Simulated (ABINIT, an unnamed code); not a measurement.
# CdCl2 (P-4m2): Bethe-Salpeter spectra with ABINIT, part 3 of 3

Aim: follow the lowest exciton of CdCl2 (P-4m2) as the mesh is refined.

ABINIT 10.8.3 and the unnamed code; LDA and many-body steps on it, plane waves. Known limits of the many-body steps: not at the basis limit; d shell near the gap, gap tends to lie low; no spin-orbit coupling; coarse k mesh; bindings not settled in the k mesh.

So far. Step 12 (Empty states on the mesh, 4×4×4 mesh, 32 bands): On this mesh the gap is 2.898 eV.

## Step 13: Denser, shifted k mesh (4×4×4)

This step: Bethe-Salpeter equation on LDA with a scissors shift, plane waves, norm-conserving pseudopotentials.

Contents of run.abi:

```
acell 3*1.0 Angstrom
rprim 
  4.077075690000 0.000000000000 0.000000000000
  0.000000000000 4.077075690000 0.000000000000
  0.000000000000 0.000000000000 5.346555530000
ntypat 2
znucl 48 17
natom 3
typat 1 2 2
xred 
  0.500000000000 0.500000000000 0.500000000000
  0.000000000000 0.500000000000 0.231148640000
  0.500000000000 0.000000000000 0.768851360000
pp_dirpath "pseudos"
pseudos "Cd.upf, Cl.upf"
ecut 47
ngkpt 4 4 4
nshiftk 1
shiftk 0.11 0.21 0.31
kptopt 3
chksymbreak 0
istwfk *1
occopt 1
irdwfk 1
optdriver 99
bs_calctype 1
mbpt_sciss 2.488 eV
bs_loband 12
nband 20
bs_exchange_term 1
bs_coulomb_term 21
bs_coupling 0
bs_algorithm 2
bs_freq_mesh 0 11 0.1 eV
zcut 0.15 eV
ecuteps 3
ecutwfn 23.5
inclvkb 2
mdf_epsinf 3.21
irdden 1
bs_haydock_niter 300
bs_haydock_tol -0.02 0
indata_prefix "in"
outdata_prefix "out"
tmpdata_prefix "tmp"
```

On the command line:

```sh
$ OMP_NUM_THREADS=1 mpirun -n 4 abinit run.abi > log
```

Numbers of over 12 decimals in the logs are rounded to 6 here.

Log:

```text
.Version 10.8.3 of ABINIT. v10.8.2 released Aug 2026.

 Symmetries : space group P-4 m 2 (#115); Bravais tP (primitive tetrag.)
[... echo of the input left out ...]
== DATASET  1 ==================================================================
-   mpi_nproc: 4, omp_nthreads: 1 (-1 if OMP is not activated)

--- !DatasetInfo
iteration_state: {dtset: 1, }
dimensions: {natom: 3, nkpt: 64, mband: 20, nsppol: 1, nspinor: 1, nspden: 1, mpw: 3280, }
cutoff_energies: {ecut:  23.5, pawecutdg:  -1.0, }
[...]
0.1000   2.6608   0.0017   2.1656   0.0005   2.3793   0.0009
   0.2000   2.6625   0.0035   2.1661   0.0010   2.3803   0.0019
[...]
0.8000   2.6985   0.0149   2.1763   0.0041   2.3991   0.0077
   0.9000   2.7091   0.0171   2.1792   0.0047   2.4046   0.0088

== END DATASET(S) ==============================================================
================================================================================

 -outvars: echo values of variables after computation  --------
           etotal      0.0000000000E+00
            nband          20
             nkpt          64
          spgroup         115
 [... the other variables as echoed above ...]

 Calculation completed.
```

On 4 MPI ranks of Arm Neoverse V1, shared host.

Numbers from this step:

* direct gap of the transition levels: 5.385 eV
* transitions in the window: 1152
* Coulomb term of one mesh cell: 0.7130 eV

The ε₂ has structure finer than the step of the table below, so its rows give means over 0.5 eV, whole bins alone (the curve runs from 0 to 10.9 eV). Peaks (eV: height): BSE 4.60: 2.40, 5.80: 3.49, 9.00: 3.65; no electron-hole interaction 7.60: 3.37, 10.50: 4.82; Kohn-Sham, no shift 5.10: 3.34, 8.00: 4.83.

Mean over the three Cartesian directions of q; broadening 0.15 eV; transition window only. Limits: finite bands, cutoff and mesh; d shell near the gap, gap tends to lie low; no spin-orbit coupling; coarse k mesh; exciton not shown settled in the k mesh. The ε₂ by photon energy; means over each step:

```tsv
photon energy (eV)	BSE	no electron-hole interaction	Kohn-Sham, no shift
0.5	0.00471	0.00256	0.00901
1.0	0.00989	0.00524	0.0197
1.5	0.0161	0.00823	0.0351
2.0	0.0242	0.0118	0.0648
2.5	0.0360	0.0162	0.193
3.0	0.0559	0.0220	0.723
3.5	0.0976	0.0304	0.749
4.0	0.244	0.0442	1.38
4.5	1.48	0.0732	2.11
5.0	1.56	0.207	2.86
5.5	2.32	0.735	2.28
6.0	3.00	0.762	1.76
6.5	2.26	1.40	1.79
7.0	1.27	2.12	2.16
7.5	1.19	2.88	3.32
8.0	1.27	2.26	4.46
8.5	2.24	1.76	3.49
9.0	3.20	1.80	2.08
9.5	2.94	2.18	1.12
10.0	2.18	3.37	0.573
10.5	1.81	4.46	0.392
```

## Step 14: Screening cutoff above the file's

run.abi, as its differences from that of step 13:

```diff
@@ -16,6 +16,6 @@
 ecut 47
-ngkpt 4 4 4
+ngkpt 2 2 2
 nshiftk 1
-shiftk 0.11 0.21 0.31
-kptopt 3
+shiftk 0 0 0
+kptopt 1
 chksymbreak 0
@@ -27,17 +27,14 @@
 mbpt_sciss 2.488 eV
-bs_loband 12
-nband 20
+bs_loband 13
+nband 19
 bs_exchange_term 1
-bs_coulomb_term 21
+bs_coulomb_term 11
 bs_coupling 0
-bs_algorithm 2
-bs_freq_mesh 0 11 0.1 eV
+bs_algorithm 1
+bs_freq_mesh 0 8 0.05 eV
 zcut 0.15 eV
-ecuteps 3
+ecuteps 10.8
 ecutwfn 23.5
 inclvkb 2
-mdf_epsinf 3.21
-irdden 1
-bs_haydock_niter 300
-bs_haydock_tol -0.02 0
+irdscr 1
 indata_prefix "in"
```

Log:

```text
.Version 10.8.3 of ABINIT. v10.8.2 released Aug 2026.

 Symmetries : space group P-4 m 2 (#115); Bravais tP (primitive tetrag.)
[... echo of the input left out ...]
== DATASET  1 ==================================================================
-   mpi_nproc: 4, omp_nthreads: 1 (-1 if OMP is not activated)

--- !DatasetInfo
iteration_state: {dtset: 1, }
dimensions: {natom: 3, nkpt: 6, mband: 19, nsppol: 1, nspinor: 1, nspden: 1, mpw: 3294, }
cutoff_energies: {ecut:  23.5, pawecutdg:  -1.0, }
electrons: {nelect:   3.40000000E+01, charge:   0.00000000E+00, occopt:   1.00000000E+00, tsmear:   1.00000000E-02, }

 Exciton: Calculation of dielectric properties by solving the Bethe-Salpeter equation
 in frequency domain and reciprocal space on a transitions basis set.
 Based on a program developed by L. Reining, V. Olevano, F. Sottile,
 S. Albrecht, and G. Onida. Incorporated in ABINIT by M. Giantomassi.

.Using double precision arithmetic ; gwpc =  8

[... cell and pseudopotentials left out ...]
--------------------------------------------------------------------------------

 ==== K-mesh for the wavefunctions ====
 Number of points in the irreducible wedge :     6
[... list of points left out ...]
 Together with  8 symmetry operations and time-reversal symmetry
 yields     8 points in the full Brillouin Zone.

 ==== Q-mesh for the screening function ====
 Number of points in the irreducible wedge :     6
[... list of points left out ...]
 Together with  8 symmetry operations and time-reversal symmetry
 yields     8 points in the full Brillouin Zone.

 vcoul_init : cutoff-mode = AUXILIARY_FUNCTION
 q-points for optical limit:   1
     1)      0.000010    0.000020    0.000030
 setmesh: FFT mesh size selected  =    24x   24x   32
[...]
q = (  0.000000  0.000000  1.608026) [r.l.u.]
 Number of electrons calculated from density =   33.9803; Expected =   34.0000
 average of density, n =  0.056658
 r_s =    1.6152
 omega_plasma =   22.9607 [eV]

. Writing resonant excitonic Hamiltonian on file out_BSR; file size=   0.00 [Gb].
 Direct diagonalization of the resonant excitonic Hamiltonian, Matrix size= 80
. Using LAPACK sequential version.
 Excitonic eigenvalues in eV up to n=   32
   4.09016   4.14499   4.41945   5.33698   5.34654   5.63545   5.63908   5.73239
   5.74186   5.93347   6.02530   6.08292   6.09302   6.25634   6.28420   6.59975
   6.60048   6.81401   6.83353   6.90827   7.03942   7.07630   7.29601   7.32827
   7.32963   7.33246   7.37863   7.38166   7.47232   7.47576   7.48819   7.55531

 First excitonic eigenvalue=    4.09 [eV]
 Last  excitonic eigenvalue=   11.16 [eV]

 GW  direct gap       5.20  0.00 [eV]
 EXC direct gap       4.09  0.00 [eV]
 EXC binding energy   1.11  0.00 [eV]

 Excitonic eigenvalues up to the GW energy gap [eV]
  1 (  4.09  0.00)
  2 (  4.14  0.00)
  3 (  4.42  0.00)

 Macroscopic dielectric function:
 omega [eV] <KS_RPA_nlf>  <GW_RPA_nlf>  <BSE>
   0.0000   3.3627   0.0000   2.4730   0.0000   2.8749   0.0000
   0.0500   3.3631   0.0027   2.4731   0.0005   2.8751   0.0011
   0.1000   3.3644   0.0053   2.4733   0.0010   2.8757   0.0022
[...]
0.4000   3.3913   0.0221   2.4783   0.0041   2.8866   0.0089
   0.4500   3.3991   0.0251   2.4798   0.0046   2.8898   0.0100

 Writing KS-RPA macroscopic dielectric function without local fields to file: out_RPA_NLF_MDF
 Writing GW-RPA macroscopic dielectric function without local fields to file: out_GW_NLF_MDF
 Writing EXC Macroscopic dielectric function to file: out_EXC_MDF

== END DATASET(S) ==============================================================
================================================================================

 -outvars: echo values of variables after computation  --------
           etotal      0.0000000000E+00
            nband          19
             nkpt           6
          spgroup         115
 [... the other variables as echoed above ...]

 Calculation completed.
```

Hardware: 4 MPI ranks.

The run ended normally, though the input holds a fault or crude settings.

The fault put into this input: screening cutoff above the file's.

## Step 15: The runs together

```tsv
run	mesh	transitions	broadening (eV)	direct gap (eV)	lowest state (eV)	binding (eV)	mesh cell's term (eV)	tallest peak (eV)	height
excitons	2×2×2	144	0.15	5.198	4.087	1.111	1.156	4.10	9.67
triplet (no exchange term)	2×2×2	96	0.15	5.198	3.976	1.222	1.156	-	-
beyond Tamm-Dancoff	2×2×2	96	0.15	5.198	4.090	1.108	1.156	4.10	9.19
model screening	2×2×2	144	0.15	5.198	-	-	1.426	4.00	8.80
denser, shifted k mesh (4×4×2)	4×4×2	576	0.15	5.617	-	-	0.898	5.90	3.87
denser, shifted k mesh (4×4×4)	4×4×4	1152	0.15	5.385	-	-	0.713	9.00	3.65
```

## Step 16: Outcome

| Quantity | Value |
| --- | --- |
| excitons | lowest state 4.087 eV (not settled in the k mesh) |
| triplet (no exchange term) | lowest state 3.976 eV (not settled in the k mesh) |
| beyond Tamm-Dancoff | lowest state 4.090 eV (not settled in the k mesh) |
| model screening | tallest peak 4.0 eV |
| denser, shifted k mesh (4×4×2) | tallest peak 5.9 eV |
| denser, shifted k mesh (4×4×4) | tallest peak 9.0 eV |

**Reading.** On the 2×2×2 mesh the lowest exciton lies at 4.087 eV, 1.111 eV below the direct gap; one cell of the mesh carries a screened Coulomb term of 1.16 eV by a cubic estimate, rough for this lattice, so this binding is not shown settled. Triplet (no exchange term), against «excitons (2×2×2)»: the lowest state moves by −0.111 eV (keys changed: nband, bs_exchange_term and bs_freq_mesh). Triplets are dark. Beyond Tamm-Dancoff, against «excitons (2×2×2)»: the lowest state stays within 0.01 eV (keys changed: nband, bs_coupling and bs_freq_mesh). Model screening, against «excitons (2×2×2)»: the tallest peak goes from 4.10 eV to 4.00 eV (keys changed: bs_coulomb_term, bs_algorithm, irdscr, mdf_epsinf, irdden, bs_haydock_niter and bs_haydock_tol). Denser, shifted k mesh (4×4×2), against «model screening (2×2×2)»: the tallest peak goes from 4.00 eV to 5.90 eV (keys changed: ngkpt, shiftk, kptopt, bs_freq_mesh and ecuteps). Denser, shifted k mesh (4×4×4), against «denser, shifted k mesh (4×4×2)»: the tallest peak goes from 5.90 eV to 9.00 eV (keys changed: ngkpt and bs_freq_mesh). For «beyond Tamm-Dancoff» the program prints the energy to 0.01 eV alone, so further digits and smaller shifts mean nothing. A rigid shift treats all transitions alike. In the G0W0 table the openings from the upper filled bands to the empty bands at the same k run from +2.34 to +2.49 eV (median +2.41), where the shift is +2.49 eV, so peaks stand off by such differences. Lines within a few meV of each other can be one level split by numerical noise, or distinct levels. Screening is static and electronic alone, and only transitions inside the band window count. The 2×2×2 mesh is coarse for this cell, which bears on the long-range parts of exchange and screening. A d shell, filled or nearly so, lies near the gap. One-shot GW converges very slowly in bands there, not always from below, and on a semilocal start the gap tends to come out low; starts rich in exact exchange can overshoot instead. The many-body steps are scalar-relativistic: spin-orbit coupling is not in them.

[Paths, hosts, dates, memory and timing lines, banners, echoed tables and standing remarks are left out of the program output.]

[Logs are printed without paths, hosts, clocks, repeated set-up lines and the standing remarks that a program may print on its own settings, such as how far it seeks lower states.]

[Runs of the session that timed out or met a known fault of the program may be left out.]

[Hosts, paths, dates, database ids (printed as entryN), source tags and the programs' standing remarks are cut or masked in the printed files.]

[G0W0 gaps are taken among the corrected bands and points alone; a level outside them can change the order at an edge.]

[Where the unnamed code stands beside ABINIT at settings called matched, ABINIT's density can come from a denser mesh and the files from another edition; pairs whose starting gaps differed by over 0.03 eV were left out, so agreement reads better than it is.]
